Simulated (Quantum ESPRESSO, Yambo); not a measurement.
# ZrS2 (P-3m1): Bethe-Salpeter spectra with Yambo, part 2 of 2

Wanted: excitons and ε₂ of ZrS2 (P-3m1).

Quantum ESPRESSO 7.5 and Yambo 5.3.0; PBE and many-body steps on it, plane waves. Known limits of the many-body steps: not at the basis limit; no spin-orbit coupling in some runs; bindings not settled in the k mesh.

So far. Step 4 (Screening and self-energy, 6×6×4 mesh, 117 bands …): The gap on the mesh goes from 1.07 eV to 2.13 eV, a correction of +1.06 eV. Step 5 (Empty states on the mesh, 6×6×4 mesh, 56 bands): On this mesh the gap is 1.045 eV.

**7. Excitons**

Light makes an electron and a hole together. The Bethe-Salpeter equation adds their screened attraction and their exchange, in a window of bands around the gap.

This step: Bethe-Salpeter equation on PBE with a scissors shift with spin-orbit coupling, plane waves, norm-conserving pseudopotentials.

Input file bse3.in:

```
optics
bss
bse
em1s
dipoles
rim_cut
RandQpts= 1000000
RandGvec= 1 RL
Chimod= "HARTREE"
BSKmod= "SEX"
BSEmod= "resonant"
BSSmod= "d"
BSENGexx= 20 Ry
BSENGBlk= 4 Ry
% BSEQptR
 1 | 1 |
%
% BSEBands
 19 | 28 |
%
% BEnRange
 0 | 5 | eV
%
% BDmRange
 0.1 | 0.1 | eV
%
BEnSteps= 101
% BLongDir
 1 | 0 | 0 |
%
% BndsRnXs
 9 | 56 |
%
NGsBlkXs= 4 Ry
% LongDrXs
 1 | 1 | 1 |
%
% KfnQP_E
 1.254 | 1.0 | 1.0 |
%
WRbsWF
FFTGvecs= 30 Ry
```

Run with:

```sh
$ OMP_NUM_THREADS=2 mpirun -n 2 yambo -F bse3.in -J bse3 -C bse3 > bse3.log
```

Output:

```text
 Yambo, version 5.3.0

 [02] CORE Variables Setup
 =========================

  [... cell, symmetries and grids as in the set-up ...]

  [02.05] Energies & Occupations
  ==============================

  [X] === General ===
  [X] Electronic Temperature                        :  0.000000  0.000000 [eV K]
  [X] Bosonic    Temperature                        :  0.000000  0.000000 [eV K]
  [X] Finite Temperature mode                       : no
  [X] El. density                                   :  0.33666E+24 [cm-3]
  [X] Fermi Level                                   :  6.468583 [eV]

  [X] === Gaps and Widths ===
  [X] Conduction Band Min                           :  1.044787 [eV]
  [X] Valence Band Max                              :  0.000000 [eV]
  [X] Filled Bands                                  :  24
  [X] Empty Bands                                   :   25   56
  [X] Direct Gap                                    :  1.599764 [eV]
  [X] Direct Gap localized at k                     :  1
  [X] Indirect Gap                                  :  1.044787 [eV]
  [X] Indirect Gap between kpts                     :   1  12
  [X] Last valence band width                       :  1.723314 [eV]
  [X] 1st conduction band width                     :  1.262788 [eV]

 [03] Transferred momenta grid and indexing
 ==========================================

 [BZ sampling] Q-grid is User defined and/or read from the database

 IBZ Q-points                                      :  24
 BZ  Q-points                                      :  144

 K/Q-points units:
 rlu = crystal or reduced units; cc = cartesian coordinates; iku = interal k-units

 Q [ 1]         [rlu]:  0.000000  0.000000  0.000000
 Q [ 2]         [rlu]:  0.000000  0.000000  0.250000
 Q [ 3]         [rlu]:  0.000000  0.000000 -0.500000
 Q [ 4]         [rlu]: -0.94945E-18  0.16667       0.0000
 Q [ 5]         [rlu]: -0.94945E-18  0.16667      0.25000
 Q [ 6]         [rlu]: -0.94945E-18  0.16667     -0.50000
 Q [ 7]         [rlu]: -0.18989E-17  0.33333       0.0000
 Q [ 8]         [rlu]: -0.18989E-17  0.33333      0.25000
 Q [ 9]         [rlu]: -0.18989E-17  0.33333     -0.50000
 Q [10]         [rlu]:  0.28483E-17 -0.50000       0.0000
     [... 12 further rows ...]
 Q [23]         [rlu]: -0.18989E-17  0.33333     -0.25000
 Q [24]         [rlu]: -0.166667  0.500000 -0.250000

  [03.01] X + BSE indexes
  =======================

   [03.01.01] Sigma indexes
   ========================

 [04] Coloumb potential Random Integration (RIM)
 ===============================================

  [04.01] RIM initialization
  ==========================

  * Diagonal components only detected *

  8 x (sBL volume)        :  0.028645 [a.u.]
  sBZ random points       :  1000000
  Points outside the sBZ  :   7980387
  RL volume               :  0.515608 [a.u.]
  Integrated volume       :  0.516875 [a.u.]

  [04.02] RIM integrals
  =====================

  Gamma point sphere radius             :  0.055501 [a.u.]
  Points outside the sphere             :   800066
  [Int_sBZ(q=0) 1/q^2]*(Vol_sBZ)^(-1/3) =:  7.696735
                                 should be <:  7.795600

  Summary of Coulomb integrals for non-metallic bands |Q|[au] RIM/Bare

  Q [1] 0.100000E-4 0.987318 * Q [2] 0.137596 0.989928
  Q [4] 0.173344 1.086767 * Q [5] 0.221317 1.046913
  Q [22] 0.221317 1.047704 * Q [3] 0.275193 1.007135
  Q [13] 0.300241 1.031243 * Q [6] 0.325237 1.014072
  Q [14] 0.330269 1.023796 * Q [7] 0.346689 1.023817
  Q [23] 0.372996 1.019603 * Q [8] 0.372996 1.019297
[...]
Q [18] 0.534854 1.009849 * Q [11] 0.537929 1.011170
  Q [12] 0.588359 1.009100 * Q [19] 0.600483 1.009522
  Q [20] 0.616046 1.008866 * Q [21] 0.660538 1.007649

 [05] External/Internal QP corrections
 =====================================

 [QP_apply] Action to be applied: USER defined scissor

  [05.01]  QP corrections report
  ==============================

  [K+QP] === General ===
  [K+QP] Electronic Temperature                     :  0.000000  0.000000 [eV K]
[...]
[K+QP] Direct Gap                                 :  2.853764 [eV]
  [K+QP] Direct Gap localized at k                  :  1
  [K+QP] Indirect Gap                               :  2.298787 [eV]
  [K+QP] Indirect Gap between kpts                  :   1  12
  [K+QP] Last valence band width                    :  1.723314 [eV]
  [K+QP] 1st conduction band width                  :  1.262788 [eV]

  [coarse-grid] Minimum Bare Gap        [ev]:  1.044787
  [coarse-grid] Minimum Gap Correction  [ev]:  1.254000

  Eqp @ K [ 1]
  -48.95623 -48.95623 -28.13392 -28.13392 -26.41719 -26.41719 -26.31305 -26.31305
  -12.55082 -12.55082 -11.15534 -11.15534  -4.18229  -4.18229  -2.75972  -2.75972
   -2.74468     -2.74468    -0.135268    -0.135268    -0.234307E-1 -0.234303E-1 -0.100424E-6   0.00000
   2.853764  2.853765  2.859505  2.859505  3.703694  3.703695  6.272970  6.272971
    6.27450   6.27450   7.04285   7.04285   7.17262   7.17262  10.80233  10.80233
   10.88918  10.88918  12.98595  12.98595  14.05561  14.05561  15.14335  15.14345
  Eqp @ K [ 2]
[...]
Eqp @ K [ 3]
[...]
Eqp @ K [ 4]
[...]
Eqp @ K [ 5]
[...]
Eqp @ K [ 6]
[...]
Eqp @ K [ 7]
[...]
Eqp @ K [ 8]
[...]
Eqp @ K [ 9]
[...]
7.21386   7.21386   7.98138   7.98138   9.18519   9.18519  10.74086  10.74086
     [... 69 further rows ...]
    7.32778   7.32778   8.46401   8.46401   9.85803   9.85803  10.74708  10.74708
   10.91617  10.91617  11.40005  11.40005  12.34968  12.34968  13.17158  13.17158

 [06] Dipoles
 ============

  [06.01] Setup: observables and procedures
  =========================================

  [WARNING] [x,Vnl] slows the Dipoles computation. To neglect it rename the ns.kb_pp file

  [WARNING] [r,Vnl^pseudo] included in position and velocity dipoles.

  [WARNING] In case H contains other non local terms, these are neglected

 [07] Static Dielectric Matrix
 =============================

 [WR./bse3//ndb.em1s]------------------------------------------------------------
  Brillouin Zone Q/K grids (IBZ/BZ)                :   24  144   24  144
  RL vectors                                       :  1327 [WF]
  Coulomb cutoff potential                         : none
  Electronic Temperature                           :  0.000000 [K]
  Bosonic    Temperature                           :  0.000000 [K]
  Static diel. fun.  energies                      : Perdew, Burke & Ernzerhof(X)+Perdew, Burke & Ernzerhof(C)
  wavefunctions                                    : Perdew, Burke & Ernzerhof(X)+Perdew, Burke & Ernzerhof(C)
  Global Gauge                                     : length
  X matrix size                                    :   73
  X band range                                     :    9   56
  X e/h energy range                               : -1.000000 -1.000000 [eV]
  X Time ordering                                  : T
  X Hxc Kernel                                     : HARTREE
  X Drude frequency                                :  0.000000  0.000000
  X poles                                          :  100.0000 [o/o]
  RL vectors in the sum                            :  1327
  [r,Vnl] included                                 : yes
  Field direction                                  :  0.577350E-5  0.577350E-5  0.577350E-5
  BZ energy Double Grid                            : no
  BZ energy DbGd points                            : 0
  BZ Q point size factor                           : -1.000000
  X Optical Averaged directions                    : none

 [08] Bethe Salpeter Equation driver
 ===================================

  [08.01] Bethe Salpeter Equation @q1
  ===================================

   [08.01.01] Transition pre-analysis @q1
   ======================================

   [08.01.02] Transition Groups build-up @q1
   =========================================

   [BSK] Transition groups (total):   48
   [BSK] Size (resonant):   3456
   [BSK]         (total):   3456
   [BSK] N. of matrices :  1

   [08.01.03] Loading Dipoles @q1
   ==============================

   [08.01.04] Independent Particles properties @q1
   ===============================================

   ==========================================================

   [BSE] Exchange components :   713
   [BSE] Correlation components :    73   451

    [08.01.05.01] Screened interaction header I/O
    =============================================

    [08.01.05.02] Main kernel loop
    ==============================

    [08.01.05.03] Wave-Function Phases
    ==================================

    [BSE] WF phases found       :  51.87500 [o/o]

   [08.01.06] BSE solver(s) @q1
   ============================

   [08.01.07] Diago Solver @q1
   ===========================

 [11] Game Over & Game summary
```

Numbers from this step:

```yaml
transitions_in_the_window: 3456
direct_gap_of_the_transition_levels: 2.854 eV
lowest_state: 2.533 eV
first_strong_exciton_over_a_fiftieth_of_the_strongest_listed: 2.542 eV
binding_of_the_lowest_state_below_the_direct_gap: 0.3209 eV
coulomb_term_of_one_mesh_cell: 0.2008 eV
```

The binding is 1.6 times the screened Coulomb term of one mesh cell (0.20 eV), so it is not shown settled.

The lowest state lies at 2.533 eV, 0.321 eV under the direct gap.

Lines within 3 meV are set at the lowest of them, and the highest group, which the list may cut short, is left out. Exciton lines, with heights relative to the strongest:

```tsv
position (eV)	lines merged	strength, relative
2.533	4	0.0
2.542	4	100
2.584	2	1.0
2.589	3	26
2.594	1	0.0
2.598	2	80
2.644	3	0.3
2.649	3	34
```

The ε₂ has structure finer than the step of the table below, so its rows give means over 0.2 eV, whole bins alone (the curve runs from 0 to 5 eV). Peaks (eV: height): BSE 2.60: 20.5, 3.15: 31.5, 4.95: 7.30; no electron-hole interaction 3.00: 14.2, 3.55: 36.8.

Field along x; broadening 0.1 eV; transition window only. Limits: finite bands, cutoff and mesh; exciton not shown settled in the k mesh. The ε₂ by photon energy; means over each step:

```tsv
photon energy (eV)	BSE	no electron-hole interaction
0.2	0.111	0.0799
0.4	0.129	0.0906
0.6	0.152	0.104
0.8	0.182	0.120
1.0	0.221	0.141
1.2	0.277	0.167
1.4	0.357	0.203
1.6	0.481	0.252
1.8	0.691	0.323
2.0	1.10	0.431
2.2	2.14	0.615
2.4	6.82	0.981
2.6	18.4	1.98
2.8	14.9	6.85
3.0	27.2	12.9
3.2	25.3	9.67
3.4	9.90	20.5
3.6	5.14	32.0
3.8	3.30	15.2
4.0	1.73	6.17
4.2	1.41	3.63
4.4	2.23	2.31
4.6	3.05	1.82
4.8	4.92	3.18
```

**8. Spectrum in a wider window**

Input file bse4.in:

```
optics
bss
bse
em1s
dipoles
rim_cut
RandQpts= 1000000
RandGvec= 1 RL
Chimod= "HARTREE"
BSKmod= "SEX"
BSEmod= "resonant"
BSSmod= "h"
BSENGexx= 20 Ry
BSENGBlk= 4 Ry
% BSEQptR
 1 | 1 |
%
% BSEBands
 17 | 34 |
%
% BEnRange
 0 | 8 | eV
%
% BDmRange
 0.1 | 0.1 | eV
%
BEnSteps= 161
% BLongDir
 1 | 0 | 0 |
%
% BndsRnXs
 9 | 56 |
%
NGsBlkXs= 4 Ry
% LongDrXs
 1 | 1 | 1 |
%
% KfnQP_E
 1.254 | 1.0 | 1.0 |
%
BSHayTrs= -0.02
FFTGvecs= 30 Ry
```

Run with:

```sh
$ OMP_NUM_THREADS=2 mpirun -n 2 yambo -F bse4.in -J bse4,bse3_W -C bse4 > bse4.log
```

Output:

```text
 Yambo, version 5.3.0

 [02] CORE Variables Setup
 =========================

  [... cell, symmetries and grids as in the set-up ...]

  [02.05] Energies & Occupations
  ==============================

  [X] === General ===
  [X] Electronic Temperature                        :  0.000000  0.000000 [eV K]
  [X] Bosonic    Temperature                        :  0.000000  0.000000 [eV K]
  [X] Finite Temperature mode                       : no
  [X] El. density                                   :  0.33666E+24 [cm-3]
  [X] Fermi Level                                   :  6.468583 [eV]

  [X] === Gaps and Widths ===
  [X] Conduction Band Min                           :  1.044787 [eV]
  [X] Valence Band Max                              :  0.000000 [eV]
  [X] Filled Bands                                  :  24
  [X] Empty Bands                                   :   25   56
  [X] Direct Gap                                    :  1.599764 [eV]
  [X] Direct Gap localized at k                     :  1
  [X] Indirect Gap                                  :  1.044787 [eV]
  [X] Indirect Gap between kpts                     :   1  12
  [X] Last valence band width                       :  1.723314 [eV]
  [X] 1st conduction band width                     :  1.262788 [eV]

 [03] Transferred momenta grid and indexing
 ==========================================

 IBZ Q-points                                      :  24
 BZ  Q-points                                      :  144

 K/Q-points units:
 rlu = crystal or reduced units; cc = cartesian coordinates; iku = interal k-units

 Q [ 1]         [rlu]:  0.000000  0.000000  0.000000
 Q [ 2]         [rlu]:  0.000000  0.000000  0.250000
 Q [ 3]         [rlu]:  0.000000  0.000000 -0.500000
[...]
[K+QP] Last valence band width                    :  1.723314 [eV]
  [K+QP] 1st conduction band width                  :  1.262788 [eV]

  [coarse-grid] Minimum Bare Gap        [ev]:  1.044787
  [coarse-grid] Minimum Gap Correction  [ev]:  1.254000

  Eqp @ K [ 1]
  -48.95623 -48.95623 -28.13392 -28.13392 -26.41719 -26.41719 -26.31305 -26.31305
  -12.55082 -12.55082 -11.15534 -11.15534  -4.18229  -4.18229  -2.75972  -2.75972
   -2.74468     -2.74468    -0.135268    -0.135268    -0.234307E-1 -0.234303E-1 -0.100424E-6   0.00000
[...]
Eqp @ K [ 2]
[...]
Eqp @ K [ 3]
[...]
Eqp @ K [ 8]
[...]
Eqp @ K [ 9]
[...]
[... 69 further rows ...]
    7.32778   7.32778   8.46401   8.46401   9.85803   9.85803  10.74708  10.74708
   10.91617  10.91617  11.40005  11.40005  12.34968  12.34968  13.17158  13.17158

 [06] Dipoles
 ============

  [06.01] Setup: observables and procedures
  =========================================

  [WARNING] [r,Vnl^pseudo] included in position and velocity dipoles.

  [WARNING] In case H contains other non local terms, these are neglected

 [07] Static Dielectric Matrix
 =============================

    [08.01.05.02] Main kernel loop
    ==============================

    [08.01.05.03] Wave-Function Phases
    ==================================

    [BSE] WF phases found       :  52.04475 [o/o]

   [08.01.06] BSE solver(s) @q1
   ============================

   [08.01.07] Haydock Solver in the optics basis @q1 using the hermitian scheme
   ============================================================================

   Accuracy (requested)      : -0.020000 [o/o]

   [WARNING] [EPS_extend] Possible inaccuracy in the EPS prolungation

   [WARNING] [EPS_extend] Possible inaccuracy in the EPS prolungation

   [WARNING] [EPS_extend] Possible inaccuracy in the EPS prolungation

[...]
[WARNING] [EPS_extend] Possible inaccuracy in the EPS prolungation

   [WARNING] [EPS_extend] Possible inaccuracy in the EPS prolungation
   Iterations                :   89

 [11] Game Over & Game summary
```

This step gave:

| Item | Value |
| --- | --- |
| transitions in the window | 11520 |
| direct gap of the transition levels | 2.854 eV |

**9. The runs together**

```tsv
run	mesh	transitions	broadening (eV)	direct gap (eV)	lowest state (eV)	binding (eV)	mesh cell's term (eV)	tallest peak (eV)	height
excitons	6×6×4	3456	0.1	2.854	2.533	0.321	0.201	3.15	31.5
spectrum in a wider window	6×6×4	11520	0.1	2.854	-	-	-	3.00	32.8
```

**10. Summary of results**

| Property | Result |
| --- | --- |
| excitons | lowest state 2.533 eV (not settled in the k mesh) |
| spectrum in a wider window | tallest peak 3.0 eV |

**Reading.** On the 6×6×4 mesh the lowest exciton lies at 2.533 eV, 0.321 eV below the direct gap; one cell of the mesh carries a screened Coulomb term of 0.20 eV by a cubic estimate, rough for this lattice, so this binding is not shown settled. That state is dark or weak; the first strong one lies at 2.542 eV. Bindings below are those of the lowest state. Spectrum in a wider window, against «excitons (6×6×4)»: the tallest peak goes from 3.15 eV to 3.00 eV (keys changed: BSEBands, BSSmod, BEnSteps, BEnRange, BSHayTrs and the band window). Lines within a few meV of each other can be one level split by numerical noise, or distinct levels. Screening is static and electronic alone, and only transitions inside the band window count.

[Paths, hosts, dates, memory and timing lines, banners, echoed tables and standing remarks are left out of the program output.]

[Logs are printed without paths, hosts, clocks, repeated set-up lines and the standing remarks that a program may print on its own settings, such as how far it seeks lower states.]

[Runs of the session that timed out or met a known fault of the program may be left out.]

[Hosts, paths, dates, database ids (printed as entryN), source tags and the programs' standing remarks are cut or masked in the printed files.]
